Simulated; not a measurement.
# Nb (Im-3m): phonon-mediated transition temperature

Wanted: λ, ω_log and Tc of Nb (Im-3m). The cell shown first is a relaxed one, from steps not shown here.

Calculated with an electronic-structure code; DFT PBE, scalar-relativistic, plane waves, PAW; PAW set soft_1.

Experimental background.

“Assembling the puzzle of superconducting elements: A Review” (2005, arxiv:cond-mat/0410302) quotes from earlier work for Nb (bulk crystal): superconducting transition temperature (bulk, normal pressure) 9.25 K.

## 1. The cell after earlier relaxation steps

Symmetry: Im-3m, No. 229, cubic system. The conventional cell has a = 3.309 Å, b = 3.309 Å, c = 3.309 Å, α = 90.00°, β = 90.00°, γ = 90.00°. Nb has 8 Nb at 2.87 Å nearest.

## 2. Coupling and resistivity: q 3×3×3, k 9×9×9, scattering 16×16×16

The run that gives the couplings also evaluates McMillan's and Allen and Dynes's formulas and, where asked, the Eliashberg equations, over a range of μ*.

input.yaml

```yaml
crystal:
  lattice:
    - [-1.6544982031, 1.6544982031, 1.6544982031]
    - [1.6544982031, -1.6544982031, 1.6544982031]
    - [1.6544982031, 1.6544982031, -1.6544982031]
  atoms:
    - { symbol: Nb, position: [0.0, 0.0, 0.0] }
kpoints:
  mp_grid: { grid: [9, 9, 9] }
hamiltonian:
  xc: pbe
  pseudopotentials: { kind: paw, paw: { folder: soft_1 } }
scf:
  occupations: { method: methfessel_paxton, width: 0.2 }
output:
  eigenvalues: true
phonons:
  method: dfpt
  qmesh: [3, 3, 3]
  temperatures: { t_max: 1000, t_step: 50 }
  qpath:
    path:
      - [[0.0, 0.0, 0.0], [0.5, -0.5, 0.5], [0.0, 0.0, 0.5], [0.0, 0.0, 0.0], [0.25, 0.25, 0.25], [0.5, -0.5, 0.5]]
      - [[0.25, 0.25, 0.25], [0.0, 0.0, 0.5]]
    npoints: 10
  electrical_resistivity:
    mesh: [16, 16, 16]
    temperatures: [20.0, 50.0, 80.0, 100.0, 150.0, 200.0, 273.0, 300.0, 400.0, 500.0, 600.0, 800.0]
  superconductivity: { mesh: [16, 16, 16] }
```

Command:

```bash
> dft run input.yaml --threads 8 --pin off --max-ram 20480MiB --backend cpu --events-out ev --progress --plain --runs-dir out
```

Numbers of over 12 decimals in the logs are rounded to 6 here.

Output:

```text
Engine: dft, aarch64-unknown-linux-gnu
Pseudopotentials: kind: paw
Pseudopotential: Nb, paw, valence charge 13, recommended cutoff 420 eV (normal), soft_1/Nb.paw
Functional definition: PBE
  parameter kappa = 0.804
  parameter beta = 0.066725
  exchange = pbe_x(kappa = kappa, mu = beta*pi^2/3)
  correlation = pbe_c(beta = beta)
Crystal: 1 atoms, lattice volume = 18.116 Å³
Basis set: ecut = 420 eV, 369 PW (Γ), exchange–correlation on 40×40×40 points (8 copies of the dense FFT grid, shifted against one another)
Bands: 11, of which v1, the nominal top of the filled ones, is band 7 counted from 1 (6 counted from 0)
Symmetry: 48 space group operations
k-points: 35 of 729
Non-local potential: Nb, projectors of the file, l = 0: 3, l = 1: 2, l = 2: 2, l = 3: 1
PAW form: soft (Blöchl's): semilocal exchange-correlation on the pseudo side does not see the compensation charge
PAW one-centre angular grid: Nb, 590 points (default); XC on 64 Gauss nodes
Initial density: superposition of atomic densities (chi_scale 0.1, normalization cell)
Initial wavefunctions: pseudopotential atomic-orbital guess
Functional: x = pbe(κ = 0.804, μ = 0.219515), c = pbe(β = 0.066725)
SCF iter   1: F=—  HF=-4552.770241 eV  |F-HF|=—  |Δ(HF+E_count)|=         —  Δρ=7.66e-2  dr2=1.20e0  ethr=3.10e-3  ⟨swp⟩=4.8  Hψ=2008  notcnv=0
preconditioner: auto → none  [metal: Δε(μ)=0.083 eV  Ē_g=7.861 eV  σ=0.200 eV  W_gap=0.34  n_scr=0 (ndim 8)  ℏωp=19.5 eV  f_vac=0.000  D(μ)=1.17/eV (n_scr^D=12)]
SCF iter   2: F=—  HF=-4552.331489 eV  |F-HF|=—  |Δ(HF+E_count)|=   4.39e-1  S|Δr|=    0.00e0  Δρ=2.53e-2  dr2=5.34e-2  ethr=3.10e-3  ⟨swp⟩=2.4  Hψ=1008  notcnv=0  defer=6
SCF iter   3: F=—  HF=-4552.325445 eV  |F-HF|=—  |Δ(HF+E_count)|=   6.04e-3  S|Δr|=    0.00e0  Δρ=9.51e-3  dr2=6.14e-3  ethr=4.11e-4  ⟨swp⟩=1.0  Hψ=379  notcnv=0  defer=6
SCF iter   4: F=—  HF=-4552.325483 eV  |F-HF|=—  |Δ(HF+E_count)|=   3.81e-5  S|Δr|=    0.00e0  Δρ=4.51e-4  dr2=1.03e-5  ethr=4.73e-5  ⟨swp⟩=1.3  Hψ=431  notcnv=0  defer=6
SCF iter   5: F=—  HF=-4552.325510 eV  |F-HF|=—  |Δ(HF+E_count)|=   2.70e-5  S|Δr|=    0.00e0  Δρ=6.91e-5  dr2=1.79e-7  ethr=7.92e-8  ⟨swp⟩=2.0  Hψ=558  notcnv=0  defer=6
SCF iter   6: F=—  HF=-4552.325510 eV  |F-HF|=—  |Δ(HF+E_count)|=   1.30e-7  S|Δr|=    0.00e0  Δρ=9.98e-6  dr2=5.88e-9  ethr=1.38e-9  ⟨swp⟩=2.1  Hψ=575  notcnv=0  defer=6
SCF iter   7: F=—  HF=-4552.325510 eV  |F-HF|=—  |Δ(HF+E_count)|=   2.15e-9  S|Δr|=    0.00e0  Δρ=5.23e-7  dr2=2.87e-11  ethr=4.53e-11  ⟨swp⟩=2.0  Hψ=461  notcnv=0  defer=6
SCF iter   8: F=-4552.325510 eV  HF=-4552.325510 eV  |F-HF|=9.09e-13  |Δ(HF+E_count)|=  9.09e-12  S|Δr|=    0.00e0  Δρ=2.60e-8  dr2=4.09e-14  ethr=1.00e-12  ⟨swp⟩=5.8  Hψ=1402  notcnv=0
SCF 1 converged in 8 iterations: F = -4552.325510 eV  dr2 = 4.09e-14
  greatest PAW one-centre occupation: 0.998 electrons in one spin orbital (limit 2), on the Nb atom at site 0 (counted from 0), in its partial waves of l = 0
NSCF: frozen V_eff on 35 k-points
NSCF: frozen V_eff on 75 k-points
DFPT response loops at q = (0, 0, 0) (fractional): preconditioner auto → Kerker (q_TF=auto, 2.581 Å⁻¹) (partly filled bands, converged f_vac=0.000); β = 1.00, the filter's whole step (`scf.mixing.beta` (0.50) is not read by the response loops under this deck's `scf.mixing.preconditioner`; to damp them name `kerker` or `kerker_dos`, under which they read `scf.mixing.beta`, and type it under 1.00, their step now; both keys bind the ground state too); Broyden in place of MSR1
NSCF: frozen V_eff on 810 k-points
DFPT response loops at q = (0, 0, 0.333333) (fractional): mixed as the last ones told, above
NSCF: frozen V_eff on 810 k-points
DFPT response loops at q = (0, 0.333333, 0.333333) (fractional): mixed as the last ones told, above
NSCF: frozen V_eff on 450 k-points
DFPT response loops at q = (0.333333, 0.333333, -0.333333) (fractional): mixed as the last ones told, above
SCF iter   1: F=—  HF=-4552.770241 eV  |F-HF|=—  |Δ(HF+E_count)|=         —  Δρ=7.66e-2  dr2=1.20e0  ethr=3.10e-3  ⟨swp⟩=4.8  Hψ=2008  notcnv=0
SCF iter   2: F=—  HF=-4552.331489 eV  |F-HF|=—  |Δ(HF+E_count)|=   4.39e-1  S|Δr|=    0.00e0  Δρ=2.53e-2  dr2=5.34e-2  ethr=3.10e-3  ⟨swp⟩=2.4  Hψ=1008  notcnv=0  defer=6
SCF iter   3: F=—  HF=-4552.325445 eV  |F-HF|=—  |Δ(HF+E_count)|=   6.04e-3  S|Δr|=    0.00e0  Δρ=9.51e-3  dr2=6.14e-3  ethr=4.11e-4  ⟨swp⟩=1.0  Hψ=379  notcnv=0  defer=6
SCF iter   4: F=—  HF=-4552.325483 eV  |F-HF|=—  |Δ(HF+E_count)|=   3.81e-5  S|Δr|=    0.00e0  Δρ=4.51e-4  dr2=1.03e-5  ethr=4.73e-5  ⟨swp⟩=1.3  Hψ=431  notcnv=0  defer=6
SCF iter   5: F=—  HF=-4552.325510 eV  |F-HF|=—  |Δ(HF+E_count)|=   2.70e-5  S|Δr|=    0.00e0  Δρ=6.91e-5  dr2=1.79e-7  ethr=7.92e-8  ⟨swp⟩=2.0  Hψ=558  notcnv=0  defer=6
SCF iter   6: F=—  HF=-4552.325510 eV  |F-HF|=—  |Δ(HF+E_count)|=   1.30e-7  S|Δr|=    0.00e0  Δρ=9.98e-6  dr2=5.88e-9  ethr=1.38e-9  ⟨swp⟩=2.1  Hψ=575  notcnv=0  defer=6
SCF iter   7: F=—  HF=-4552.325510 eV  |F-HF|=—  |Δ(HF+E_count)|=   2.15e-9  S|Δr|=    0.00e0  Δρ=5.23e-7  dr2=2.87e-11  ethr=4.53e-11  ⟨swp⟩=2.0  Hψ=461  notcnv=0  defer=6
SCF iter   8: F=-4552.325510 eV  HF=-4552.325510 eV  |F-HF|=0.00e0  |Δ(HF+E_count)|=  6.37e-12  S|Δr|=    0.00e0  Δρ=2.55e-8  dr2=3.52e-14  ethr=1.00e-12  ⟨swp⟩=2.1  Hψ=752  notcnv=0
SCF 2 converged in 8 iterations: F = -4552.325510 eV  dr2 = 3.52e-14
NSCF: frozen V_eff on 35 k-points
NSCF: frozen V_eff on 72 k-points
[...]
SCF converged after 8 iterations
Stability not checked: this state was not tested for a lower state beside it, because cold or Methfessel-Paxton smearing, or corrected tetrahedra, fill the levels in a way that the test cannot read (fill_not_monotonic; see scf.lower_state_search)
Free energy (F): -4552.325510 eV
Harris-Foulkes:  -4552.325510 eV  (|F-HF|=9.09e-13)
Internal energy: -4552.323880 eV  (E = F + TS)
E sigma→0 (E₀):  -4552.325102 eV
Entropy (-TS):   -0.001630 eV (-1.630 meV/atom)
Fermi energy:    17.674019 eV
--- Per-component energies (eV) ---
  E_band       = -68.673564
  E_kinetic    = 373.282086
  E_local      = -650.328703  (includes V_loc(G=0)·N_el)
  E_nonlocal   = 94.953214
  E_hartree    = 215.989461
  E_xc         = -165.798443
  E_vxc        = -200.750218  (∫ρ·V_xc dr)
  E_paw        = -3082.218133  (= ΣΔE_a)
  E_vpaw       = -117.808906  (= ΣTr[D̂ρ^β])
  E_aug_tail   = 0.000037  (compensation charges beyond the density's cutoff)
  E_ewald      = -1338.203400
  E_smearing   = -0.001630  (= −TS)
  E_closure    = 0.000000  (closes the sum)
  Σ components = -4552.325510   (vs F -4552.325510, Δ=0.00e0)
--- Band table (eV; the first three rows and the last of 35) ---
[...]
mean free path at 50 K (of a tensor a third of its trace): 46.1 nm by what each carries, 32.9 by the Fermi surface alone
  Hall coefficient in a weak field at 50 K (a third of the trace): 6.217e-11 m³/C (as a tensor it moves by 31.5 % between the two finest meshes); by each state's relaxation time: 6.401e-11 m³/C; by a constant relaxation time: 7.536e-11 m³/C
  mean free path at 80 K (of a tensor a third of its trace): 14.9 nm by what each carries, 12.0 by the Fermi surface alone
  Hall coefficient in a weak field at 80 K (a third of the trace): 7.332e-11 m³/C (as a tensor it moves by 24.5 % between the two finest meshes); by each state's relaxation time: 7.622e-11 m³/C; by a constant relaxation time: 7.536e-11 m³/C
  mean free path at 100 K (of a tensor a third of its trace): 9.90 nm by what each carries, 8.21 by the Fermi surface alone
  Hall coefficient in a weak field at 100 K (a third of the trace): 7.544e-11 m³/C (as a tensor it moves by 23.4 % between the two finest meshes); by each state's relaxation time: 7.809e-11 m³/C; by a constant relaxation time: 7.536e-11 m³/C
  mean free path at 150 K (of a tensor a third of its trace): 5.47 nm by what each carries, 4.67 by the Fermi surface alone
  Hall coefficient in a weak field at 150 K (a third of the trace): 7.740e-11 m³/C (as a tensor it moves by 22.3 % between the two finest meshes); by each state's relaxation time: 7.964e-11 m³/C; by a constant relaxation time: 7.535e-11 m³/C
  mean free path at 200 K (of a tensor a third of its trace): 3.85 nm by what each carries, 3.31 by the Fermi surface alone
  Hall coefficient in a weak field at 200 K (a third of the trace): 7.826e-11 m³/C (as a tensor it moves by 21.7 % between the two finest meshes); by each state's relaxation time: 8.036e-11 m³/C; by a constant relaxation time: 7.536e-11 m³/C
  mean free path at 273 K (of a tensor a third of its trace): 2.72 nm by what each carries, 2.34 by the Fermi surface alone
  Hall coefficient in a weak field at 273 K (a third of the trace): 7.917e-11 m³/C (as a tensor it moves by 20.9 % between the two finest meshes); by each state's relaxation time: 8.122e-11 m³/C; by a constant relaxation time: 7.535e-11 m³/C
  mean free path at 300 K (of a tensor a third of its trace): 2.46 nm by what each carries, 2.12 by the Fermi surface alone
  Hall coefficient in a weak field at 300 K (a third of the trace): 7.950e-11 m³/C (as a tensor it moves by 20.6 % between the two finest meshes); by each state's relaxation time: 8.154e-11 m³/C; by a constant relaxation time: 7.534e-11 m³/C
  mean free path at 400 K (of a tensor a third of its trace): 1.83 nm by what each carries, 1.56 by the Fermi surface alone
  Hall coefficient in a weak field at 400 K (a third of the trace): 8.078e-11 m³/C (as a tensor it moves by 19.5 % between the two finest meshes); by each state's relaxation time: 8.284e-11 m³/C; by a constant relaxation time: 7.531e-11 m³/C
  mean free path at 500 K (of a tensor a third of its trace): 1.47 nm by what each carries, 1.24 by the Fermi surface alone
  Hall coefficient in a weak field at 500 K (a third of the trace): 8.228e-11 m³/C (as a tensor it moves by 18.7 % between the two finest meshes); by each state's relaxation time: 8.435e-11 m³/C; by a constant relaxation time: 7.527e-11 m³/C
  mean free path at 600 K (of a tensor a third of its trace): 1.23 nm by what each carries, 1.03 by the Fermi surface alone
  Hall coefficient in a weak field at 600 K (a third of the trace): 8.407e-11 m³/C (as a tensor it moves by 18.2 % between the two finest meshes); by each state's relaxation time: 8.617e-11 m³/C; by a constant relaxation time: 7.524e-11 m³/C
  mean free path at 800 K (of a tensor a third of its trace): 0.954 nm by what each carries, 0.775 by the Fermi surface alone
  Hall coefficient in a weak field at 800 K (a third of the trace): 8.852e-11 m³/C (as a tensor it moves by 18.0 % between the two finest meshes); by each state's relaxation time: 9.065e-11 m³/C; by a constant relaxation time: 7.525e-11 m³/C
  the resistivity times a path that all electrons share, by the Fermi surface of the deck's mesh alone (a third of the trace): 3.986e-16 Ω·m²
  not converged in the mesh (λ; λ_tr; the resistivity at 20 K by 29.03 %; the resistivity at 50 K by 6.15 %; the resistivity at 80 K by 2.16 %; the resistivity at 400 K by 2.05 %; the resistivity at 500 K by 2.46 %; the resistivity at 600 K by 2.72 %; the resistivity at 800 K by 3.17 %): between neighbouring meshes, the two finest first, λ moves by 14.83 % and 35.52 %, λ_tr by 14.00 % and 10.33 % and the resistivity by up to 29.03 % and 125.37 %; an estimate, no bound, puts it up to 9.0e-7 % above the Boltzmann equation's exact value after up to 7 iterations (at most 30 are made, fewer where the estimate is under 1.0e-6 % of each spin channel's own resistivity)
  vibrations of 27 cells: unjudged by the run; compare a larger repeat
  the changes of the potential over all sites missed a rigid shift's by 0.00 % (the site terms' by 0.10 %)
  at the force constants' own smearing the fine mesh and the k-points of their solves give squared frequencies that differ by 31.9 % of the larger at the most, at (0, 0.3333, 0.3333)
--- Superconductivity: potentials and phonons of a 3×3×3 supercell ---
           mesh         λ    ħω_log (meV)  μ* declared at (meV)
       16×16×16    1.4621          11.847               15.243
          8×8×8    1.2453          11.243               14.997
          4×4×4    0.8030          15.539               16.679
  λ by the species' shares of the modes' patterns: Nb 1.4621
  with the Fermi level up to 26.9 meV (the hardest mode) off, states and modes as they are: density of states 0.7292 to 0.7815 /eV of one spin and cell, λ 1.4349 to 1.5071
  transition temperature on the deck's mesh (K), isotropic and anisotropic, restricted to the Fermi surface (FSR) and over the full bandwidth (FBW), and the last with the density of states resolved in a narrower window:
        μ*   McMillan   Allen–Dynes      iso. FSR      iso. FBW    aniso. FSR    aniso. FBW  narrow window
      0.08     16.213        18.477        18.963        19.017        19.170        19.192         19.195
      0.10     15.290        17.222        17.424        17.468        17.633        17.650         17.653
      0.12     14.367        16.020        15.940        15.975        16.151        16.162         16.166
      0.13     13.906        15.436        15.219        15.251        15.431        15.441         15.445
      0.14     13.446        14.863        14.513        14.542        14.726        14.734         14.738
      0.16     12.530        13.744        13.149        13.172        13.362        13.369         13.371
      0.20     10.718        11.609        10.616        10.634        10.832        10.838         10.838
  isotope coefficients −∂ln Tc/∂ln M under μ* = 0.13, the force constants as they are, of the isotropic transitions restricted to the Fermi surface and over the full bandwidth: Nb 0.460 and 0.462
  gaps at the Fermi level over the full bandwidth under μ* = 0.1, 4.412 K: 2.709 to 3.921 meV
  gaps at the Fermi level over the full bandwidth under μ* = 0.13, 3.860 K: 2.297 to 3.393 meV
  gaps at the Fermi level over the full bandwidth under μ* = 0.16, 3.342 K: 1.922 to 2.902 meV
  not converged in the mesh (λ, the transition temperature): between neighbouring meshes, the two finest first, λ moves by 14.83 % and 35.52 % and the anisotropic transition temperature over the full bandwidth at μ* = 0.13 by 23.04 % and 39.13 %; converged means that the two finest part by at most 2.00 % and 5.00 %
  vibrations of 27 cells: unjudged by the run; compare a larger repeat
  the changes of the potential over all sites missed a rigid shift's by 0.00 % (the site terms' by 0.10 %)
  at the force constants' own smearing the fine mesh and the k-points of their solves give squared frequencies that differ by 31.9 % of the larger at the most, at (0, 0.3333, 0.3333)
```

Elapsed: 41 s, on 8 threads of Arm Neoverse V1, shared host; peak memory 1.6 GiB.

This step gave:

```
volume per atom                                                                : 18.12 Å³/atom
metallic on mesh                                                               : yes
gap on the k-mesh                                                              : 0 eV
zero point energy                                                              : 0.02749 eV/cell
share of imaginary modes in the plain interpolation between solved wavevectors : 0
highest frequency, solved or plainly interpolated                              : 207.4 cm⁻¹
Debye temperature (second moment)                                              : 281 K
resistivity at 300 K                                                           : 18.83 μΩ cm
coupling constant λ                                                            : 1.462
density of states at the Fermi level                                           : 0.749 states/eV a spin and cell
log mean phonon energy ħω_log                                                  : 11.85 meV
transport coupling constant λ_tr                                               : 1.349, 1.349, 1.349 (xx, yy, zz)
Drude plasma energy                                                            : 9.063, 9.063, 9.063 eV (xx, yy, zz)
resistivity times mean free path                                               : 3.986, 3.986, 3.986 × 10⁻¹⁶ Ω m² (xx, yy, zz)
second-moment phonon energy ħω₂                                                : 15.24 meV
coupling λ by branch                                                           : 0.737, 0.409, 0.316 (branches by rank of frequency)
```

Transition temperatures:

```csv
μ*,McMillan Tc (K),Allen–Dynes Tc (K),isotropic Fermi-surface Tc (K),isotropic full bandwidth Tc (K),anisotropic Fermi-surface Tc (K),anisotropic full bandwidth Tc (K),anisotropic narrow window Tc (K)
0.08,16.2,18.5,19,19,19.2,19.2,19.2
0.1,15.3,17.2,17.4,17.5,17.6,17.6,17.7
0.12,14.4,16,15.9,16,16.2,16.2,16.2
0.13,13.9,15.4,15.2,15.3,15.4,15.4,15.4
0.14,13.4,14.9,14.5,14.5,14.7,14.7,14.7
0.16,12.5,13.7,13.1,13.2,13.4,13.4,13.4
0.2,10.7,11.6,10.6,10.6,10.8,10.8,10.8
```

(Continued in part 2 of 2.)

[Logs are printed without paths, hosts, clocks, repeated set-up lines and the standing remarks that a program may print on its own settings, such as how far it seeks lower states.]

[Hosts, paths, dates, database ids (printed as entryN), source tags and the programs' standing remarks are cut or masked in the printed files.]
